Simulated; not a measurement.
# Phonons of MnS (Browneite, F-43m) against volume

Aim: how the phonons of MnS (Browneite, F-43m) shift with volume, and the thermal expansion that follows.

Method: DFT PBEsol, scalar-relativistic, plane waves, PAW; PAW set soft_1.

This is a report of a sequence of runs, with most program output left out.

### 1. The structure

The structure is cubic, space group F-43m (No. 216). The conventional cell has a = 4.911 Å, b = 4.911 Å, c = 4.911 Å, α = 90.00°, β = 90.00°, γ = 90.00°. Mn has 4 S at 2.13 Å nearest. S has 4 Mn at 2.13 Å nearest. Farther neighbours and most contacts between anions are not listed.

### 2. Phonons on a q mesh

The cell comes from relaxations at this level that are not shown. Stability and thermal properties need the whole zone. Linear response on a 4×4×4 q mesh gives force constants as far as a supercell of that size would.

Contents of input.yaml:

```yaml
crystal:
  lattice:
    - [0.0, 2.4556801444, 2.4556801444]
    - [2.4556801444, 0.0, 2.4556801444]
    - [2.4556801444, 2.4556801444, 0.0]
  atoms:
    - { symbol: Mn, position: [0.0, 0.0, 0.0] }
    - { symbol: S, position: [0.25, 0.25, 0.25] }
kpoints:
  mp_grid: { grid: [16, 16, 16] }
hamiltonian:
  xc: pbesol
  pseudopotentials: { kind: paw, paw: { folder: soft_1 }, xc_functional: pbe }
scf:
  occupations: { method: methfessel_paxton, width: 0.2 }
output:
  eigenvalues: true
phonons:
  method: dfpt
  qmesh: [4, 4, 4]
  temperatures: { t_max: 1000, t_step: 50 }
  qpath:
    path:
      - [[0.0, 0.0, 0.0], [-0.5, -0.5, 0.0], [-0.375, -0.375, 0.25]]
      - [[-0.375, 0.0, 0.375], [0.0, 0.0, 0.0], [0.0, 0.0, 0.5], [-0.5, -0.25, 0.25], [-0.5, -0.5, 0.0]]
    npoints: 10
```

Command:

```
> dft run input.yaml --threads 4 --pin off --max-ram 10240MiB --backend cpu --events-out ev --progress --plain --runs-dir out
```

Elapsed: 6 min, on 4 threads of Arm Neoverse V1, shared host; peak memory 4.2 GiB; 23 min of CPU time.

This run has no spin polarisation, although Mn can carry a moment.

This step gave:

```
volume per atom                                         : 14.81 Å³
gap on the k-mesh                                       : 0 eV
sum-rule residual before enforcement                    : 1.60e-5 eV/Å²
lowest frequency on the path                            : -96.86 cm⁻¹
point group                                             : -43m
highest frequency on the path or at a solved wavevector : 450.4 cm⁻¹
highest optical mode at the zone centre (no LO-TO term) : 450.4 cm⁻¹
lowest optical zone-centre mode                         : 450.4 cm⁻¹
lowest mode on the q mesh (acoustic modes at Γ apart)   : -96.51 cm⁻¹
```

Frequencies (cm⁻¹) solved at each irreducible wavevector; negative means imaginary. Frequencies by wavevector, by row:

| q in reciprocal lattice units | star | mode 1 | mode 2 | mode 3 | mode 4 | mode 5 | mode 6 |
| --- | --- | --- | --- | --- | --- | --- | --- |
| 0 0 0 | 1 | 0 | 0 | 0 | 450.4 | 450.4 | 450.4 |
| 0 0 0.25 | 8 | 13.3 | 13.3 | 132.2 | 392.1 | 440.2 | 440.2 |
| 0 0 -0.5 | 4 | 65.3 | 65.3 | 197.9 | 407.9 | 439 | 439 |
| 0 0.25 0.25 | 6 | 36.5 | 36.5 | 164.5 | 415.8 | 416.2 | 416.2 |
| 0 0.25 -0.5 | 24 | -64.9 | 33.7 | 232.3 | 386.5 | 419.8 | 425.4 |
| 0 0.25 -0.25 | 12 | -83.7 | 45.2 | 222.2 | 386.5 | 427.5 | 432.2 |
| 0 -0.5 -0.5 | 3 | 54.4 | 54.4 | 232.4 | 375 | 423.9 | 423.9 |
| 0.25 -0.5 -0.25 | 6 | -96.5 | -81.6 | 268.1 | 366.4 | 421.2 | 423 |

Symmetry leaves 8 wavevectors to solve. The lowest mode among them, the acoustic zeros apart, lies at q = (0.25, -0.5, -0.25) and is imaginary, 96.5i cm⁻¹, so the energy falls along it.

### 3. Relaxing at another volume, volume ratio 0.97

The volume is scaled by 0.97 and held; symmetry leaves nothing to relax, so this is a single point. The modes can then be followed against volume.

input.yaml, the sections that differ from step 2:

```yaml
crystal:
  lattice:
    - [0.0, 2.4308735984, 2.4308735984]
    - [2.4308735984, 0.0, 2.4308735984]
    - [2.4308735984, 2.4308735984, 0.0]
  atoms:
    - { symbol: Mn, position: [0.0, 0.0, 0.0] }
    - { symbol: S, position: [0.25, 0.25, 0.25] }
output:
  forces: true
  stress: true
  eigenvalues: true
# kpoints, hamiltonian, scf: as in step 2
# phonons: removed
```

Elapsed: 1.9 s, on 4 threads; peak memory 0.39 GiB.

This run has no spin polarisation although its electron count is odd.

Numbers from this step:

| Item | Value |
| --- | --- |
| pressure | 4.966 GPa |
| volume per atom | 14.36 Å³ |

### 4. Phonons at the other volume, volume ratio 0.97

The phonons are repeated at this volume on the same k and q meshes.

input.yaml, as its differences from that of step 3:

```diff
@@ -16,4 +16,11 @@
 output:
-  forces: true
-  stress: true
   eigenvalues: true
+phonons:
+  method: dfpt
+  qmesh: [4, 4, 4]
+  temperatures: { t_max: 1000, t_step: 50 }
+  qpath:
+    path:
+      - [[0.0, 0.0, 0.0], [-0.5, -0.5, 0.0], [-0.375, -0.375, 0.25]]
+      - [[-0.375, 0.0, 0.375], [0.0, 0.0, 0.0], [0.0, 0.0, 0.5], [-0.5, -0.25, 0.25], [-0.5, -0.5, 0.0]]
+    npoints: 10
```

Wall time 6 min (4 threads); peak memory 4.1 GiB.

This step gave:

```yaml
sum_rule_residual_before_enforcement: 2.07e-5 eV/Å²
lowest_frequency_on_the_path: -118.7 cm⁻¹
highest_frequency_on_the_path_or_at_a_solved_wavevector: 471.2 cm⁻¹
highest_optical_mode_at_the_zone_centre_no_lo_to_term: 471.2 cm⁻¹
lowest_optical_zone_centre_mode: 471.2 cm⁻¹
lowest_mode_on_the_q_mesh_acoustic_modes_at_gamma_apart: -118.7 cm⁻¹
```

Frequencies (cm⁻¹) solved at each irreducible wavevector; negative means imaginary. Frequencies by wavevector, by row:

| q in reciprocal lattice units | star | mode 1 | mode 2 | mode 3 | mode 4 | mode 5 | mode 6 |
| --- | --- | --- | --- | --- | --- | --- | --- |
| 0 0 0 | 1 | 0 | 0 | 0 | 471.2 | 471.2 | 471.2 |
| 0 0 0.25 | 8 | -27 | -27 | 132.5 | 412 | 461.6 | 461.6 |
| 0 0 -0.5 | 4 | 53.9 | 53.9 | 201.2 | 429.4 | 461.4 | 461.4 |
| 0 0.25 0.25 | 6 | -21 | -21 | 171.6 | 433.7 | 438 | 438 |
| 0 0.25 -0.5 | 24 | -87.7 | -39.4 | 241.4 | 405.1 | 442.9 | 448.9 |
| 0 0.25 -0.25 | 12 | -103.4 | 20.8 | 230.2 | 405.7 | 451.1 | 454.5 |
| 0 -0.5 -0.5 | 3 | -18.4 | -18.4 | 244.1 | 391.2 | 448.5 | 448.5 |
| 0.25 -0.5 -0.25 | 6 | -118.7 | -103.6 | 280.1 | 383 | 445.5 | 447.2 |

The highest optical mode at the zone centre (no LO-TO term) is 471.2 cm⁻¹, +20.8 cm⁻¹ against the base run.

### 5. Relaxing at another volume, volume ratio 1.03

The volume is scaled by 1.03 and held; symmetry leaves nothing to relax, so this is a single point. The modes can then be followed against volume.

input.yaml, the sections that differ from step 4:

```yaml
crystal:
  lattice:
    - [0.0, 2.4799953905, 2.4799953905]
    - [2.4799953905, 0.0, 2.4799953905]
    - [2.4799953905, 2.4799953905, 0.0]
  atoms:
    - { symbol: Mn, position: [0.0, 0.0, 0.0] }
    - { symbol: S, position: [0.25, 0.25, 0.25] }
output:
  forces: true
  stress: true
  eigenvalues: true
# kpoints, hamiltonian, scf: as in step 4
# phonons: removed
```

Elapsed: 2 s, on 4 threads; peak memory 0.39 GiB.

Numbers from this step:

```yaml
pressure: -4.226 GPa
volume_per_atom: 15.25 Å³
```

The run ends at a pressure of -4.23 GPa.

### 6. Phonons at the other volume, volume ratio 1.03

input.yaml, as its differences from that of step 5:

```diff
@@ -16,4 +16,11 @@
 output:
-  forces: true
-  stress: true
   eigenvalues: true
+phonons:
+  method: dfpt
+  qmesh: [4, 4, 4]
+  temperatures: { t_max: 1000, t_step: 50 }
+  qpath:
+    path:
+      - [[0.0, 0.0, 0.0], [-0.5, -0.5, 0.0], [-0.375, -0.375, 0.25]]
+      - [[-0.375, 0.0, 0.375], [0.0, 0.0, 0.0], [0.0, 0.0, 0.5], [-0.5, -0.25, 0.25], [-0.5, -0.5, 0.0]]
+    npoints: 10
```

Run time: 6.2 min. Hardware: 4 threads; peak memory 4.3 GiB.

Numbers from this step:

```yaml
sum_rule_residual_before_enforcement: 8.87e-6 eV/Å²
lowest_frequency_on_the_path: -73.53 cm⁻¹
highest_frequency_on_the_path_or_at_a_solved_wavevector: 430.6 cm⁻¹
highest_optical_mode_at_the_zone_centre_no_lo_to_term: 430.6 cm⁻¹
lowest_optical_zone_centre_mode: 430.6 cm⁻¹
lowest_mode_on_the_q_mesh_acoustic_modes_at_gamma_apart: -71.41 cm⁻¹
```

The highest optical mode at the zone centre (no LO-TO term) is 430.6 cm⁻¹, -19.8 cm⁻¹ against the base run.

### 7. Grüneisen parameters

The Grüneisen parameter of a mode is minus the logarithmic change of its frequency with volume, −d ln ω / d ln V; weighted by heat capacity it gives the expansion.

This step gave:

| Item | Value |
| --- | --- |
| bulk modulus | 153.2 GPa |

The phonon branches at the labelled points (cm⁻¹):

| point | branch 1 | branch 2 | branch 3 | branch 4 | branch 5 | branch 6 |
| --- | --- | --- | --- | --- | --- | --- |
| Γ | 0 | 0 | 0 | 450 | 450 | 450 |
| halfway | 37 | 37 | 164 | 416 | 416 | 416 |
| X | 54 | 54 | 232 | 375 | 424 | 424 |
| halfway | -45 | 35 | 244 | 373 | 422 | 423 |
| U | -90 | -29 | 255 | 375 | 420 | 423 |
| jump to K | -90 | -29 | 255 | 375 | 420 | 423 |
| halfway | -68 | 38 | 179 | 387 | 427 | 442 |
| Γ | 0 | 0 | 0 | 450 | 450 | 450 |
| halfway | 13 | 13 | 132 | 392 | 440 | 440 |
| L | 65 | 65 | 198 | 408 | 439 | 439 |
| halfway | -71 | 26 | 237 | 390 | 424 | 428 |
| W | -96 | -82 | 268 | 366 | 421 | 423 |
| halfway | -56 | -55 | 253 | 370 | 422 | 422 |
| X | 54 | 54 | 232 | 375 | 424 | 424 |

The same for volume x 0.97:

| point | branch 1 | branch 2 | branch 3 | branch 4 | branch 5 | branch 6 |
| --- | --- | --- | --- | --- | --- | --- |
| Γ | 0 | 0 | 0 | 471 | 471 | 471 |
| X | -18 | -18 | 244 | 391 | 448 | 448 |
| U | -111 | -64 | 266 | 393 | 443 | 447 |
| K | -111 | -64 | 266 | 393 | 443 | 447 |
| Γ | 0 | 0 | 0 | 471 | 471 | 471 |
| L | 54 | 54 | 201 | 429 | 461 | 461 |
| W | -119 | -104 | 280 | 383 | 446 | 447 |
| X | -18 | -18 | 244 | 391 | 448 | 448 |

The same for volume x 1.03:

| point | branch 1 | branch 2 | branch 3 | branch 4 | branch 5 | branch 6 |
| --- | --- | --- | --- | --- | --- | --- |
| Γ | 0 | 0 | 0 | 431 | 431 | 431 |
| X | 76 | 76 | 221 | 360 | 400 | 400 |
| U | -66 | 45 | 245 | 359 | 397 | 399 |
| K | -66 | 45 | 245 | 359 | 397 | 399 |
| Γ | 0 | 0 | 0 | 431 | 431 | 431 |
| L | 74 | 74 | 194 | 388 | 418 | 418 |
| W | -71 | -56 | 257 | 351 | 398 | 400 |
| X | 76 | 76 | 221 | 360 | 400 | 400 |

### 8. Summary of results

- bulk modulus: 153 GPa

In words: No expansion is given, because modes are imaginary at one volume or more. The highest optical mode at Γ goes from 471 to 431 cm⁻¹ as the cell grows, a Grüneisen parameter of 1.50. Branches are matched by rank, so values near crossings are rough. With no gap, or one that is small against the smearing, the frequencies hang on the k mesh and the smearing, most of all near Kohn anomalies. The phonon runs are without spin polarisation, although the cell has an odd electron count. The PAW files were made for PBE and serve the other functionals too. A phonon run warned that its eigensolver left some bands unconverged in a pass.

[Logs are printed without paths, hosts, clocks, repeated set-up lines and the standing remarks that a program may print on its own settings, such as how far it seeks lower states.]

[Hosts, paths, dates, database ids (printed as entryN), source tags and the programs' standing remarks are cut or masked in the printed files.]
